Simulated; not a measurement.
# Bands by layer and vacuum level of bilayer VCl2O, part 3 of 4

How far below the vacuum do the levels of bilayer VCl2O lie, and where along the normal do they sit?

DFT, PBEsol+U, plane-wave PAW, default files, scalar-relativistic (the session's first sound run).

So far, gap on the k-mesh (eV): step 3 (relaxation) 2.18.

**4. Layer-resolved bands, DOS and potential (continued)**

A(k,E), total, spin up over k along the path and E. Zero: valence-band maximum.

Ten even steps from '_' (0.0 eV⁻¹) to '@' (9.1 eV⁻¹), each cell a mean:
```
______..::..______________________..--..____________________
::::......----::::....____..::::--==::::::----::::......::::
%%%%##--::::--++++++******++====--::::==######%%%%@@%%%%%%%%
____::**==..__________............::++==..__________________
________::**++====++++++++======++==..______________________
____________..::::::::....::::::..__________________________
____________________________________________________________
____________________________________________________________
____________________________________________________________
----======++======****++++**==========----------==--==++++==
**********##%%@@##******++++**##********========++**++====**
++++++******++++**++----==++====--......----------==++====++
----==--::::--====**######%%@@@@##****++==------::..__--==--
++++******##@@@@@@**==------::::======********++--::======++
::::..::--==--..::++**--::::::::::--....::--====++**--------
::::------::________::++**++====++##%%++--::::==**##%%++--::
++==--==--::::::::::::::------::::----++**++++==------====++
____::--............________........::--........____________
::--::__________________________________::--::::::::::::::::
..__________________________________________..________......
____________________________________________________________
____________________________________________________________
```
Columns: k along the path (Å⁻¹) from 0 to 3.47; rows upwards: E (eV) from -6.60 to 4.84.

A(k,E), total, spin dn over k along the path and E. Zero: valence-band maximum.

Ten even steps from '0' (0.0 eV⁻¹) to '9' (10.7 eV⁻¹), each cell a mean:
```
652112343333345543446898765566
346632223466543333476333566543
223477555321123335410000000122
000001344445443331000000000000
000000000000000000000000000000
000000000000000000000000000000
000000000000000000000000000000
000000000000000000000000000000
000000000000000000000000000000
222222222222222222222221100222
333356776566543333321112455332
444543223433455432122333333444
333211222345566766543333101333
555557999743221132345555454334
222344211355322113212334543442
334332222224554455664333345433
210121000000123333333333321122
002100000000000000021000000000
220000000000000000001222222222
000000000000000000000000000000
000000000000000000000000000000
000000000000000000000000000000
```
Columns: k along the path (Å⁻¹) from 0 to 3.47; rows upwards: E (eV) from -6.60 to 4.84.

A(k,E), top over k along the path and E. Zero: valence-band maximum.

Values in eV⁻¹, 12 rows by 16 columns, each cell a mean:
```
3.0 2.7 2.0 2.1 2.0 2.3 2.6 2.6 2.7 3.0 3.6 3.9 3.8 3.6 3.3 3.0
3.2 3.4 3.6 3.7 3.8 3.5 3.4 3.3 3.1 2.9 2.8 2.5 2.5 2.7 2.9 3.2
0.1 0.3 1.5 1.9 2.0 2.0 1.9 2.0 1.9 1.5 0.3 0.1 0.1 0.1 0.1 0.1
0.1 0.1 0.1 0.2 0.3 0.2 0.2 0.3 0.2 0.1 0.1 0.1 0.1 0.1 0.1 0.1
0.2 0.3 0.3 0.3 0.3 0.3 0.3 0.3 0.3 0.2 0.2 0.2 0.2 0.2 0.3 0.2
2.7 2.8 3.4 4.2 3.9 3.7 3.4 3.1 3.2 3.1 2.7 2.3 2.4 2.9 2.6 2.7
2.6 2.8 2.5 2.1 2.6 3.3 4.1 4.8 4.3 2.8 2.1 2.2 2.1 1.6 2.4 2.7
3.3 3.2 4.1 5.5 5.4 4.4 2.5 1.9 2.3 2.6 2.7 3.0 2.9 2.9 2.6 3.1
2.3 2.4 2.6 1.2 1.1 1.8 3.3 3.2 3.1 4.0 3.7 2.7 2.8 3.7 3.6 2.4
1.1 2.1 1.0 0.6 0.6 0.4 0.3 0.6 0.8 1.1 2.1 2.0 1.6 0.8 0.6 0.9
1.5 0.3 0.1 0.1 0.1 0.1 0.1 0.1 0.1 0.1 0.2 1.4 1.7 1.6 1.6 1.7
0.1 0.0 0.0 0.0 0.0 0.0 0.0 0.0 0.0 0.0 0.1 0.1 0.1 0.1 0.1 0.1
```
Columns: k along the path (Å⁻¹) from 0 to 3.47; rows upwards: E (eV) from -6.60 to 4.84.

A(k,E), middle over k along the path and E. Zero: valence-band maximum.

Ten even steps from '0' (0.02 eV⁻¹) to '9' (5.15 eV⁻¹), each cell a mean:
```
000010110000011111111111000000
111111111111111111111000111111
122122222211111111000000111111
000000000001100000000000000000
000000000011100000000000000000
000000000000000000000000000000
000000000000000000000000000000
000000000000000000000000000000
000000000000000000000000000000
555555555555555544333333223455
555679999888766666652223686545
666776556533444432235555456666
555422222344456666765544311555
555556787532111123467876446555
111233212464222111112344775321
233321111136654455765445555422
332111111112355554334433222233
000100000000001111110000000000
000000000000000000000000000000
000000000000000000000000000000
000000000000000000000000000000
000000000000000000000000000000
```
Columns: k along the path (Å⁻¹) from 0 to 3.47; rows upwards: E (eV) from -6.60 to 4.84.

Peaks of A(k,E) at the labelled points: for each region the eleven nearest the zero at most, each over 6 % of that point's highest, and the highest may be left out; weight and spread sum the levels within three half widths or 0.3 eV, so near peaks share levels. Peaks of the spectral function, the first 40 of 132 rows:

| point | weight on | E (eV) | A (1/eV) | weight near the peak | rms spread of levels (eV) |
| --- | --- | --- | --- | --- | --- |
| X | total | -3.86 | 7.892 | 4 | 0.148 |
| X | total | -3.54 | 12.82 | 4 | 0.03 |
| X | total | -3 | 7.644 | 2 | 0 |
| X | total | -2.42 | 12.79 | 6 | 0.114 |
| X | total | -2.22 | 11.12 | 8 | 0.178 |
| X | total | -2.02 | 11.19 | 8 | 0.174 |
| X | total | -1.82 | 13.55 | 6 | 0.108 |
| X | total | -0.92 | 21.72 | 8 | 0.048 |
| X | total | -0.54 | 9.112 | 2 | 0 |
| X | total | -0.16 | 12.23 | 4 | 0.037 |
| X | total | 3.72 | 20.23 | 8 | 0.059 |
| X | top | -3.86 | 2.778 | 1.384 | 0.148 |
| X | top | -3.54 | 4.831 | 1.513 | 0.029 |
| X | top | -3 | 2.73 | 0.699 | 0 |
| X | top | -2.44 | 5.764 | 2.555 | 0.106 |
| X | top | -2.24 | 3.869 | 3.156 | 0.171 |
| X | top | -2.02 | 3.499 | 2.399 | 0.175 |
| X | top | -1.82 | 4.047 | 1.769 | 0.109 |
| X | top | -0.92 | 6.882 | 2.508 | 0.048 |
| X | top | -0.54 | 3.541 | 0.847 | 0 |
| X | top | -0.16 | 3.416 | 1.085 | 0.037 |
| X | top | 3.72 | 9.234 | 3.596 | 0.057 |
| X | middle | -3.86 | 2.332 | 1.228 | 0.148 |
| X | middle | -3.56 | 3.169 | 0.971 | 0.029 |
| X | middle | -3 | 2.179 | 0.6 | 0 |
| X | middle | -2.2 | 3.455 | 1.685 | 0.131 |
| X | middle | -2.02 | 4.189 | 3.199 | 0.17 |
| X | middle | -1.82 | 5.456 | 2.461 | 0.107 |
| X | middle | -0.94 | 8.094 | 2.981 | 0.047 |
| X | middle | -0.54 | 2.024 | 0.305 | 0 |
| X | middle | -0.16 | 5.395 | 1.828 | 0.037 |
| X | middle | 3.68 | 1.793 | 0.805 | 0.073 |
| X | middle | 3.78 | 1.754 | 0.805 | 0.073 |
| Γ | total | -3.04 | 4.154 | 1 | 0 |
| Γ | total | -2.28 | 21.9 | 13 | 0.139 |
| Γ | total | -2.02 | 26.36 | 14 | 0.139 |
| Γ | total | -1.18 | 8.421 | 3 | 0.105 |
| Γ | total | -0.78 | 21.44 | 12 | 0.148 |
| Γ | total | -0.56 | 18.14 | 12 | 0.156 |
| Γ | total | -0.06 | 8.397 | 4 | 0.127 |

The DOS has structure finer than the step of the table below, so its rows give means over 1 eV, whole bins alone (the curve runs from -18.7 to 6.68 eV). Peaks (eV: height): total -13.1: 14.6, -3.0: 12.4, -2.3: 13.5, -0.3: 14.1; Cl 3p -3.0: 5.91, -2.2: 7.00, -0.3: 10.2, 3.7: 1.62; O 2p -3.8: 2.61, -3.0: 4.04, -2.3: 3.80, -1.9: 3.22; V 3d -2.3: 2.36, 2.5: 2.77, 3.8: 8.52, 4.3: 8.64; V 4s -16.6: 0.443, -13.6: 0.698, -3.8: 0.200, 5.5: 0.197.

* holds the states left over by the projection beside any projected weight of its own. Table of DOS by E, zero at the valence-band maximum; means over each step; 7 of 8 lines; values in states/eV/cell:

| E (eV) | total | Cl 3p | O 2p | V 3d | V 4s | V 4p* | Cl 3s |
| --- | --- | --- | --- | --- | --- | --- | --- |
| -18 | 0 | 0 | 0 | 0 | 0 | 0 | 0 |
| -17 | 1.55 | 0.00605 | 6.8e-4 | 0.128 | 0.160 | 0.0174 | 0.0112 |
| -16 | 2.45 | 0.0110 | 0.00147 | 0.102 | 0.104 | 0.0511 | 0.00759 |
| -15 | 2.3e-5 | 0 | 0 | 0 | 0 | 5.8e-7 | 0 |
| -14 | 2.00 | 0.0123 | 0.00628 | 0.0503 | 0.187 | 0.00352 | 1.70 |
| -13 | 6.00 | 0.0293 | 0.0157 | 0.148 | 0.0816 | 0.0132 | 5.69 |
| -12 | 0 | 0 | 0 | 0 | 0 | 0 | 0 |
| -11 | 0 | 0 | 0 | 0 | 0 | 0 | 0 |
| -10 | 0 | 0 | 0 | 0 | 0 | 0 | 0 |
| -9 | 0 | 0 | 0 | 0 | 0 | 0 | 0 |
| -8 | 0 | 0 | 0 | 0 | 0 | 0 | 0 |
| -7 | 0 | 0 | 0 | 0 | 0 | 0 | 0 |
| -6 | 0 | 0 | 0 | 0 | 0 | 0 | 0 |
| -5 | 1.30 | 0.0790 | 0.830 | 0.314 | 0.0477 | 0.0132 | 0.00402 |
| -4 | 3.62 | 1.41 | 1.20 | 0.806 | 0.106 | 0.0467 | 0.0341 |
| -3 | 9.19 | 4.42 | 2.89 | 1.52 | 0.144 | 0.112 | 0.0842 |
| -2 | 9.20 | 4.88 | 2.54 | 1.55 | 0.0501 | 0.107 | 0.0519 |
| -1 | 8.53 | 6.47 | 0.983 | 0.958 | 0.0217 | 0.0583 | 0.0252 |
| 0 | 6.15 | 4.14 | 0.804 | 1.14 | 0.0149 | 0.0318 | 0.00702 |
| 1 | 0 | 0 | 0 | 0 | 0 | 0 | 0 |
| 2 | 0.718 | 0.0707 | 0.125 | 0.511 | 6.6e-4 | 0.00766 | 0.00189 |
| 3 | 4.02 | 0.310 | 0.688 | 2.92 | 0.00599 | 0.0717 | 0.0162 |
| 4 | 9.40 | 1.18 | 0.866 | 6.95 | 0.0349 | 0.216 | 0.0938 |
| 5 | 2.46 | 0.299 | 0.328 | 1.57 | 0.0694 | 0.102 | 0.0347 |
| 6 | 1.40 | 0.208 | 0.240 | 0.720 | 0.0990 | 0.0914 | 0.0341 |

Sums over each group's atoms; a table of it gives point samples, which can step over narrow peaks. The DOS of the group by E, zero at the valence-band maximum; 7 of 14 lines; values in states/eV:

| E (eV) | other layers: Cl 3p | layer 1: Cl 3p | layer 3: Cl 3p | layer 2: O 2p | other layers: O 2p | layer 2: V 3d | other layers: V 3d |
| --- | --- | --- | --- | --- | --- | --- | --- |
| -18 | 0 | 0 | 0 | 0 | 0 | 0 | 0 |
| -17 | 0.00147 | 7.3e-4 | 7.4e-4 | 1.0e-4 | 1.0e-4 | 0.0326 | 0.0326 |
| -16 | 0.00709 | 0.00347 | 0.00362 | 7.5e-4 | 7.5e-4 | 0.0407 | 0.0407 |
| -15 | 0 | 0 | 0 | 0 | 0 | 0 | 0 |
| -14 | 7.1e-4 | 4.1e-4 | 3.0e-4 | 4.6e-4 | 4.6e-4 | 0.00674 | 0.00674 |
| -13 | 0.00954 | 0.00420 | 0.00534 | 0.00497 | 0.00497 | 0.126 | 0.126 |
| -12 | 0 | 0 | 0 | 0 | 0 | 0 | 0 |
| -11 | 0 | 0 | 0 | 0 | 0 | 0 | 0 |
| -10 | 0 | 0 | 0 | 0 | 0 | 0 | 0 |
| -9 | 0 | 0 | 0 | 0 | 0 | 0 | 0 |
| -8 | 0 | 0 | 0 | 0 | 0 | 0 | 0 |
| -7 | 0 | 0 | 0 | 0 | 0 | 0 | 0 |
| -6 | 0 | 0 | 0 | 0 | 0 | 0 | 0 |
| -5 | 0.0299 | 0.0140 | 0.0159 | 0.370 | 0.370 | 0.153 | 0.153 |
| -4 | 0.674 | 0.265 | 0.409 | 0.569 | 0.569 | 0.383 | 0.383 |
| -3 | 2.59 | 1.37 | 1.22 | 1.82 | 1.82 | 0.864 | 0.864 |
| -2 | 2.33 | 1.28 | 1.05 | 1.41 | 1.41 | 0.752 | 0.752 |
| -1 | 3.40 | 1.76 | 1.64 | 0.381 | 0.381 | 0.361 | 0.361 |
| 0 | 1.70 | 0.677 | 1.03 | 0.308 | 0.308 | 0.728 | 0.728 |
| 1 | 0 | 0 | 0 | 0 | 0 | 0 | 0 |
| 2 | 0.00654 | 0.00330 | 0.00324 | 0.0145 | 0.0145 | 0.0595 | 0.0595 |
| 3 | 0.0840 | 0.0431 | 0.0409 | 0.363 | 0.363 | 1.22 | 1.22 |
| 4 | 0.489 | 0.247 | 0.242 | 0.268 | 0.268 | 2.74 | 2.74 |
| 5 | 0.138 | 0.0669 | 0.0714 | 0.134 | 0.134 | 0.630 | 0.630 |
| 6 | 0.103 | 0.0513 | 0.0513 | 0.116 | 0.116 | 0.354 | 0.354 |

This run's widths, added to any smearing of the DOS itself: Gaussian 0.1 eV, Lorentzian 0.1 eV plus 0.08 an eV of depth. Table of intensity by binding energy, zero at the valence-band maximum; values in % of the maximum within 13 eV:

| binding energy (eV) | 21.2 eV | 150 eV | 1486.7 eV | 8047.8 eV |
| --- | --- | --- | --- | --- |
| -1 | 1.81 | 1.93 | 1.89 | 0.614 |
| 0 | 44.6 | 50.3 | 41.4 | 8.93 |
| 1 | 67.5 | 62.8 | 67.6 | 15.5 |
| 2 | 69.5 | 72.2 | 55.4 | 12.9 |
| 3 | 70.6 | 73.9 | 56.1 | 14.6 |
| 4 | 27.0 | 30.5 | 21.2 | 6.17 |
| 5 | 9.47 | 11.3 | 5.75 | 2.04 |
| 6 | 1.62 | 2.06 | 2.10 | 1.20 |
| 7 | 0.773 | 1.17 | 1.87 | 1.35 |
| 8 | 0.472 | 0.953 | 2.16 | 1.78 |
| 9 | 0.322 | 0.988 | 2.91 | 2.58 |
| 10 | 0.235 | 1.27 | 4.55 | 4.22 |
| 11 | 0.180 | 2.11 | 8.63 | 8.28 |
| 12 | - | 5.20 | 23.4 | 23.0 |
| 13 | - | 21.1 | 100 | 100 |
| 14 | - | 13.6 | 61.8 | 60.8 |
| 15 | - | 7.17 | 23.3 | 19.1 |
| 16 | - | 14.9 | 34.5 | 20.4 |
| 17 | - | 11.3 | 25.0 | 14.4 |
| 18 | - | 3.55 | 8.39 | 5.27 |

Maxima picked by a test of local sharpness, so broad peaks and shoulders can be missing; peaks within 0.45 eV of a curve's cut are left out. Valence peaks, by row:

| photon energy (eV) | binding energy (eV) | height (% of the maximum within 13 eV) | main shell | its share (%) |
| --- | --- | --- | --- | --- |
| 21.2 | 4.597 | 15.34 | O 2p | 59.78 |
| 21.2 | 3.047 | 71.17 | Cl 3p | 52.66 |
| 21.2 | 2.247 | 80.4 | Cl 3p | 57.78 |
| 21.2 | 0.3466 | 100 | Cl 3p | 74.35 |
| 150 | 16.35 | 16.65 | O 2s | 84.43 |
| 150 | 13.3 | 24.57 | Cl 3s | 87.62 |
| 150 | 4.597 | 17.95 | O 2p | 43.14 |
| 150 | 3.047 | 74.48 | Cl 3p | 39.68 |
| 150 | 2.297 | 84.12 | Cl 3p | 43.19 |
| 150 | 1.447 | 56.55 | Cl 3p | 55.59 |
| 150 | 0.3466 | 100 | Cl 3p | 59.19 |
| 1487 | 16.3 | 37.27 | O 2s | 83.54 |
| 1487 | 13.3 | 117 | Cl 3s | 96.75 |
| 1487 | 3.047 | 56.68 | Cl 3p | 74.39 |
| 1487 | 2.247 | 65.84 | Cl 3p | 79.26 |
| 1487 | 0.3466 | 93.74 | Cl 3p | 88.72 |
| 8048 | 16.25 | 21.35 | O 2s | 71.17 |
| 8048 | 13.3 | 117 | Cl 3s | 98.04 |
| 8048 | 3.047 | 14.78 | Cl 3p | 63.78 |
| 8048 | 2.297 | 15.39 | Cl 3p | 75.11 |
| 8048 | 0.3466 | 20.44 | Cl 3p | 90.83 |

From the valence-band maximum. Table of planar mean, electrostatic potential by z:

| z (Å) | planar mean, electrostatic potential (eV) |
| --- | --- |
| 0.0 | 7.73 |
| 0.5 | 7.73 |
| 1.0 | 7.73 |
| 1.5 | 7.73 |
| 2.0 | 7.73 |
| 2.5 | 7.73 |
| 3.0 | 7.73 |
| 3.5 | 7.73 |
| 4.0 | 7.73 |
| 4.5 | 7.73 |
| 5.0 | 7.73 |
| 5.5 | 7.73 |
| 6.0 | 7.70 |
| 6.5 | 7.57 |
| 7.0 | 6.78 |
| 7.5 | 2.61 |
| 8.0 | -1.83 |
| 8.5 | -0.429 |
| 9.0 | -0.866 |
| 9.5 | -7.34 |
| 10.0 | -5.65 |
| 10.5 | 0.612 |
| 11.0 | -1.57 |
| 11.5 | -0.812 |
| 12.0 | 4.76 |
| 12.5 | 6.55 |
| 13.0 | 3.65 |
| 13.5 | -1.48 |
| 14.0 | -1.05 |
| 14.5 | -0.0207 |
| 15.0 | -6.73 |
| 15.5 | -6.57 |
| 16.0 | 0.183 |
| 16.5 | -1.07 |
| 17.0 | -1.39 |
| 17.5 | 3.88 |
| 18.0 | 7.08 |
| 18.5 | 7.61 |
| 19.0 | 7.71 |
| 19.5 | 7.73 |
| 20.0 | 7.73 |
| 20.5 | 7.73 |
| 21.0 | 7.73 |
| 21.5 | 7.73 |
| 22.0 | 7.73 |
| 22.5 | 7.73 |
| 23.0 | 7.73 |
| 23.5 | 7.73 |
| 24.0 | 7.73 |
| 24.5 | 7.73 |

The intensity has structure finer than the step of the table below, so its rows give means over 1 eV, whole bins alone (the curve runs from -18.7 to 1.38 eV). Peaks (eV: height): Cl K-beta -0.7: 100.0; Cl K-beta, E along x -0.5: 170; Cl K-beta, E along y -2.4: 108; Cl K-beta, E along z -1.2: 98.0; Cl L2,3 -13.3: 99.9.

Shapes are the site's partial DOS without matrix elements, which overweights lines from ligand s bands. Table of intensity by emission energy less the core level's binding energy, zero at the valence-band maximum; means over each step; 7 of 10 lines; values in % of the unpolarised maximum:

| emission energy less the core level's binding energy (eV) | Cl K-beta | Cl K-beta, E along x | Cl K-beta, E along y | Cl K-beta, E along z | Cl L2,3 | V L-alpha | O K |
| --- | --- | --- | --- | --- | --- | --- | --- |
| -18 | 0.228 | 0.211 | 0.229 | 0.244 | 2.10 | 1.94 | 0.107 |
| -17 | 0.298 | 0.288 | 0.288 | 0.317 | 3.51 | 4.66 | 0.139 |
| -16 | 0.354 | 0.353 | 0.329 | 0.379 | 6.64 | 4.86 | 0.173 |
| -15 | 0.397 | 0.342 | 0.363 | 0.487 | 17.7 | 2.95 | 0.224 |
| -14 | 0.536 | 0.373 | 0.454 | 0.781 | 63.0 | 4.27 | 0.411 |
| -13 | 0.620 | 0.424 | 0.543 | 0.891 | 84.7 | 5.16 | 0.494 |
| -12 | 0.585 | 0.457 | 0.588 | 0.709 | 28.4 | 2.28 | 0.356 |
| -11 | 0.647 | 0.533 | 0.697 | 0.710 | 8.78 | 1.13 | 0.368 |
| -10 | 0.799 | 0.659 | 0.887 | 0.850 | 4.13 | 0.928 | 0.464 |
| -9 | 1.05 | 0.849 | 1.19 | 1.11 | 2.41 | 1.01 | 0.641 |
| -8 | 1.46 | 1.15 | 1.69 | 1.54 | 1.58 | 1.33 | 0.975 |
| -7 | 2.23 | 1.68 | 2.64 | 2.37 | 1.13 | 2.13 | 1.75 |
| -6 | 3.99 | 2.81 | 4.87 | 4.30 | 0.875 | 5.32 | 5.28 |
| -5 | 9.98 | 6.26 | 12.5 | 11.2 | 0.868 | 21.1 | 25.0 |
| -4 | 32.3 | 18.3 | 42.1 | 36.6 | 1.65 | 56.8 | 54.6 |
| -3 | 64.3 | 33.5 | 92.3 | 67.0 | 2.59 | 93.8 | 95.1 |
| -2 | 78.4 | 52.8 | 97.7 | 84.8 | 1.99 | 90.8 | 83.9 |
| -1 | 94.4 | 129 | 61.9 | 92.7 | 1.20 | 76.3 | 47.1 |
| 0 | 64.5 | 120 | 25.6 | 47.8 | 0.537 | 65.9 | 29.1 |

Window up to 6.7 eV. Shell moments, by row:

| element | shell | occupied states an atom | centre of occupied part (eV) | rms width of occupied part (eV) | centre up to the window's top (eV) | rms width up to the window's top (eV) |
| --- | --- | --- | --- | --- | --- | --- |
| Cl | 3s | 1.904 | -13.03 | 1.771 | -12.63 | 3.164 |
| Cl | 3p | 5.366 | -1.732 | 1.332 | -1.218 | 2.104 |
| V | 4s | 0.4587 | -10.05 | 6.031 | -7.196 | 8.076 |
| V | 4p* | 0.227 | -4.862 | 5.346 | -0.05254 | 5.974 |
| V | 3d | 3.362 | -2.971 | 3.432 | 1.547 | 3.915 |
| O | 2s | 1.771 | -15.94 | 2.307 | -15.26 | 4.303 |
| O | 2p | 4.632 | -2.598 | 1.371 | -1.321 | 2.903 |

Recipe: projected DOS times atomic cross section and asymmetry factor (unpolarised light, 54.7° from the beam), occupied states only, Fermi edge at 20 K, a Lorentzian width of 0.1 eV growing by 0.08 eV per eV of binding energy, and a resolution of 0.1 eV. Each atom is damped by exp[−depth/(λ cos θ)], θ = 45° from the normal, λ from the universal curve. Curves are cut 10 eV under the photon energy, above any shell that the free atom's threshold puts out of reach, or at the lower edge of the window: 11.2 eV at 21.2 eV, 18.7 eV at 150 eV, 18.7 eV at 1486.7 eV and 18.7 eV at 8047.8 eV. A star in tables and legends marks shells that hold the states left over by the projection (0.5 % of the filled ones), a stand-in for orbitals that the files don't project on. Matrix elements of the solid and inelastic losses aren't modelled, nor non-dipole terms, which matter above 3 keV.

How the area divides among the shells (%):

| shell | 21.2 eV | 150 eV | 1486.7 eV | 8047.8 eV |
| --- | --- | --- | --- | --- |
| Cl 3s | 0.0 | 11.3 | 41.5 | 71.1 |
| Cl 3p | 61.2 | 36.4 | 36.3 | 13.7 |
| V 4s | 0.0 | 0.2 | 1.0 | 2.3 |
| V 3d | 12.9 | 26.2 | 4.1 | 0.4 |
| O 2s | 0.0 | 9.3 | 14.4 | 11.9 |
| O 2p | 25.8 | 16.5 | 2.6 | 0.4 |

Cross sections used, in Mb an electron:

| shell | 21.2 eV | 150 eV | 1486.7 eV | 8047.8 eV |
| --- | --- | --- | --- | --- |
| Cl 3s | - | 0.079 | 0.0012 | 2.0e-5 |
| Cl 3p | 2.7 | 0.088 | 3.8e-4 | 1.4e-6 |
| V 4s | 0.075 | 0.013 | 2.5e-4 | 5.5e-6 |
| V 3d | 2.0 | 0.22 | 1.4e-4 | 1.3e-7 |
| O 2s | - | 0.15 | 9.4e-4 | 7.3e-6 |
| O 2p | 2.7 | 0.098 | 6.3e-5 | 9.4e-8 |

The run (SCF, states at listed k-points, fields at the nuclei and DOS, PBEsol+U, spin-polarised, VCl2O, 8 atoms, k-mesh 8×8×1, cutoff 420 eV) took 2.2 min on 2 threads of Arm Neoverse V2, shared host.

(Part 3 of 4 ends here.)

[Logs are printed without paths, hosts, clocks, repeated set-up lines and the standing remarks that a program may print on its own settings, such as how far it seeks lower states.]

[Hosts, paths, dates, database ids (printed as entryN), source tags and the programs' standing remarks are cut or masked in the printed files.]

[Maps of the electrostatic potential energy from the program leave out the sawtooth potential of an applied field or a dipole correction, so their vacuum need not be flat; work functions include it.]
